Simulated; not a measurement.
# CuO in P-1, not its usual structure: which magnetic order is lowest, part 2 of 2

Wanted: the moments of CuO in P-1, not its usual structure and the energy of each order that was tried.

Plane-wave spin-polarised DFT; first run at PBEsol with U = 6 eV on Cu d; each input names its own settings.

So far, largest site moment (μB): step 2 (start 1: ferro ++) 0.591; step 3 (antiferromagnetic, start moments [1.0, -1.0, 0.0, 0.0] μB …) 0.549.

In doubt: couplings from runs with rigid moments are approximate, which bears on exchange couplings and what follows from them.

### 4. Start 3: antiferro q=(1/2,1/2,1/2) +−+−

Level of this step: PBEsol with U = 6 eV on Cu d; plane-wave spin-polarised DFT, collinear, default PAW files, self-consistent single point.

Wavevectors q are in fractions of the reciprocal vectors of the first cell as typed.

The cell is doubled to 8 atoms to hold this order.

Input file input.yaml:

```yaml
crystal:
  lattice:
    - [5.7590019278, 0.0, 0.0]
    - [2.9185737219, 2.8792794796, 0.0]
    - [2.8969963502, 0.0172449008, 5.1763391994]
  atoms:
    - { symbol: Cu, position: [0.0, 0.0, 0.5], spin: 1.0 }
    - { symbol: Cu, position: [0.5, 0.0, 0.5], spin: -1.0 }
    - { symbol: Cu, position: [0.75, 0.5, 0.0], spin: 1.0 }
    - { symbol: Cu, position: [0.25, 0.5, 0.0], spin: -1.0 }
    - { symbol: O, position: [0.376567455, 0.99832822, 0.2501129] }
    - { symbol: O, position: [0.876567455, 0.99832822, 0.2501129] }
    - { symbol: O, position: [0.123432545, 0.00167178, 0.7498871] }
    - { symbol: O, position: [0.623432545, 0.00167178, 0.7498871] }
magnetization:
  spin_polarized: true
kpoints:
  mp_grid: { grid: [7, 9, 5] }
hamiltonian:
  xc: pbesol
  hubbard: { sites: [{ species: Cu, l: d, u_eff: 6.0 }] }
scf:
  occupations: { method: fermi_dirac, width: 0.1 }
  lower_state_search: "off"
checkpoint:
  write: ground.run
  compress: false
  write_wavefunctions: false
  write_every: 100000
```

Run with:

```bash
> dft run input.yaml --threads 2 --pin off --max-ram 5120MiB --backend cpu --events-out ev --progress --plain --runs-dir out
```

Numbers of over 12 decimals in the logs are rounded to 6 here.

What it wrote:

```text
[...]
Crystal: 8 atoms, lattice volume = 85.833 Å³
Basis set: ecut = 420 eV, 1675 PW (Γ)
Bands: 63, of which v1, the nominal top of the filled ones, is band 50 counted from 1 (49 counted from 0)
Symmetry: 1 space group operations
[...]
k-points: 158 of 315 (time reversal used)
[...]
Starting moments: Σ|m| = 4 μB on 4 of 8 sites
[...]
Free energy (F): -28588.445664 eV
[...]
Internal energy: -28588.437665 eV  (E = F + TS)
E sigma→0 (E₀):  -28588.441665 eV
Entropy (-TS):   -0.007999 eV (-1.000 meV/atom)
Fermi energy:    10.852138 eV
[...]
Occupation matrices written to <dir>
[key lines of the parts left out:]
SCF converged after 25 iterations
Magnetization: 0.0000 μB (50.0000 up, 50.0000 down)
```

Wall time 87 s (2 threads of Arm Neoverse V2, shared host); peak memory 1.3 GiB; 2.9 min of CPU time.

Site moment by atom:

| atom | site moment (μB) |
| --- | --- |
| Cu1 | 0.558 |
| Cu2 | -0.558 |
| Cu3 | 0.558 |
| Cu4 | -0.558 |
| O5 | 0.000 |
| O6 | 0.000 |
| O7 | 0.000 |
| O8 | 0.000 |

The run ends antiferromagnetic, with moments up to 0.558 μB, 22.6 meV an atom below the first run in free energy.

### 5. Order 4, typed as antiferro q=(0,1/2,1/2) +−+−

The density is converged from the given moments; the state reached depends on that start.

The cell is doubled to 8 atoms to hold this order.

This run holds the same structure in another cell (a 5.759 → 2.880 Å, b 4.100 → 5.759 Å, α 69.5 → 60.8°, β 60.8 → 89.5°, γ 44.6 → 89.2°).

input.yaml, the sections that differ from step 4:

```yaml
crystal:
  lattice:
    - [2.8795009639, 0.0, 0.0]
    - [0.078145516, 5.7585589592, 0.0]
    - [0.0565681443, 2.8965243804, 5.1763391994]
  atoms:
    - { symbol: Cu, position: [0.5, 0.75, 0.5], spin: 1.0 }
    - { symbol: Cu, position: [0.5, 0.25, 0.5], spin: -1.0 }
    - { symbol: Cu, position: [0.0, 0.25, 0.0], spin: 1.0 }
    - { symbol: Cu, position: [0.0, 0.75, 0.0], spin: -1.0 }
    - { symbol: O, position: [0.00157603, 0.37410766, 0.2501129] }
    - { symbol: O, position: [0.00157603, 0.87410766, 0.2501129] }
    - { symbol: O, position: [0.99842397, 0.62589234, 0.7498871] }
    - { symbol: O, position: [0.99842397, 0.12589234, 0.7498871] }
kpoints:
  mp_grid: { grid: [9, 6, 5] }
# magnetization, hamiltonian, scf, checkpoint: as in step 4
```

What it wrote:

```text
[...]
Crystal: 8 atoms, lattice volume = 85.833 Å³
Basis set: ecut = 420 eV, 1669 PW (Γ)
Bands: 63, of which v1, the nominal top of the filled ones, is band 50 counted from 1 (49 counted from 0)
Symmetry: 2 space group operations
[...]
k-points: 136 of 270
[...]
Starting moments: Σ|m| = 4 μB on 4 of 8 sites
[...]
Per-site moments (μB) at R_I (Å): [(0.562160, 0.798357), (-0.562160, 0.798357), (0.561341, 0.798600), (-0.561341, 0.798600), (-0.159705, 0.798357), (0.159705, 0.798357), (0.159705, 0.798357), (-0.159705, 0.798357)]
Free energy (F): -28588.441490 eV
[...]
Internal energy: -28588.430471 eV  (E = F + TS)
E sigma→0 (E₀):  -28588.435981 eV
Entropy (-TS):   -0.011019 eV (-1.377 meV/atom)
Fermi energy:    10.883241 eV
[...]
Occupation matrices written to <dir>
[key lines of the parts left out:]
SCF converged after 26 iterations
Magnetization: 0.0000 μB (50.0000 up, 50.0000 down)
```

Elapsed: 51 s, on 2 threads; peak memory 1.2 GiB.

The run ends antiferromagnetic, with moments up to 0.562 μB, 22.1 meV an atom below the first run in free energy.

### 6. Ranking

Lowest of the starts tried; no proof of the ground state. Ranking, by row:

| typed order | final state | order kept | energy over the lowest (meV an atom) | energy (meV a magnetic atom) | largest moment (μB) | net moment (μB a cell) | atoms |
| --- | --- | --- | --- | --- | --- | --- | --- |
| antiferro q=(1/2,1/2,1/2) +-+- | antiferromagnetic | yes | 0 | 0 | 0.558 | 0 | 8 |
| antiferro q=(0,1/2,1/2) +-+- | antiferromagnetic | yes | 0.522 | 1.043 | 0.562 | 0 | 8 |
| antiferro +- | antiferromagnetic | yes | 5.053 | 10.11 | 0.549 | 0 | 4 |
| ferro ++ | ferromagnetic | yes | 22.61 | 45.21 | 0.591 | 1.887 | 4 |

### 7. Do the couplings give these energies?

Couplings from a run on the lowest state (rigid moments), the nearest shells, then any above a tenth of the largest J:

| pair | distance (Å) | mean J (meV) | range within the shell (meV) |
| --- | --- | --- | --- |
| Cu–Cu | 2.88 | -2.76 | 4.9 |
| Cu–Cu | 3.28 | -4.03 | 0.74 |
| Cu–Cu | 3.29 | -4.13 | 0.79 |
| Cu–Cu | 3.31 | -4.46 | 0.88 |
| Cu–Cu | 4.04 | -0.114 | 0 |
| Cu–Cu | 4.10 | -0.118 | 0 |
| Cu–Cu | 5.18 | -2.04 | 0.025 |
| Cu–Cu | 5.22 | 0.338 | 0.35 |
| Cu–Cu | 5.76 | -1.66 | 2.8 |

With E = −Σ J e·e over ordered pairs, summed pair by pair out to 7.81 Å, the orders cost (meV a magnetic atom):

| typed order | self-consistent | from the couplings |
| --- | --- | --- |
| antiferro q=(1/2,1/2,1/2) +-+- | 0.0 | 0.0 |
| antiferro q=(0,1/2,1/2) +-+- | 1.0 | 8.1 |
| antiferro +- | 10.1 | 4.4 |
| ferro ++ | 45.2 | 57.1 |

### 8. Outcome

```json
{
  "lowest state found": "antiferromagnetic (typed antiferro q=(1/2,1/2,1/2) +−+−)",
  "largest site moment in that state": "0.558 μB",
  "net moment a cell in that state": "0 μB",
  "next state": "antiferromagnetic, 1.04 meV a magnetic atom higher"
}
```

What this shows: Of the runs that finished, the antiferromagnetic state from the start «antiferro q=(1/2,1/2,1/2) +−+−» lies lowest, with moments up to 0.558 μB, 1.0 meV a magnetic atom below the next, another antiferromagnetic state. The two lowest states lie so close that the mesh, the functional or spin–orbit coupling could swap them. A coupling run on the lowest state with moments reads a negative rotation (-60 meV a cell at q = (0.44, 0.00, 0.29) of its cell, a point of a coarse mesh), so another order, collinear or not, may lie lower; for orders in the ranking the self-consistent energies outweigh this reading. The couplings rank the orders otherwise than the self-consistent runs; why was not tested. These are free energies at a smearing of 0.1 eV; extrapolated to zero width the step to the next state is 1.42 meV a magnetic atom.

Caveats: The k meshes of the cells are not all equivalent, which blurs small differences. Only free energies at a smearing of 0.1 eV are compared; with states at the Fermi level the differences shift at zero width. Only 4 distinct end states were reached, which is no proof of the ground state: further patterns and wavevectors are not in the ranking. The cell is a computed entry of a database, at its computed volume; whether it is the phase that this substance takes at low temperature was not checked, so the results belong to this structure alone. The program's own search for lower states was off in the run that this rests on.

[Logs and program files are shortened in this print: banners, set-up blocks, solver, clock and traceback lines can be left out without a mark of their own.]

[Logs are printed without paths, hosts, clocks, repeated set-up lines and the standing remarks that a program may print on its own settings, such as how far it seeks lower states.]

[Hosts, paths, dates, database ids (printed as entryN), source tags and the programs' standing remarks are cut or masked in the printed files.]

[Where a cell is said to come from a database of computed structures, the database is the Materials Project.]
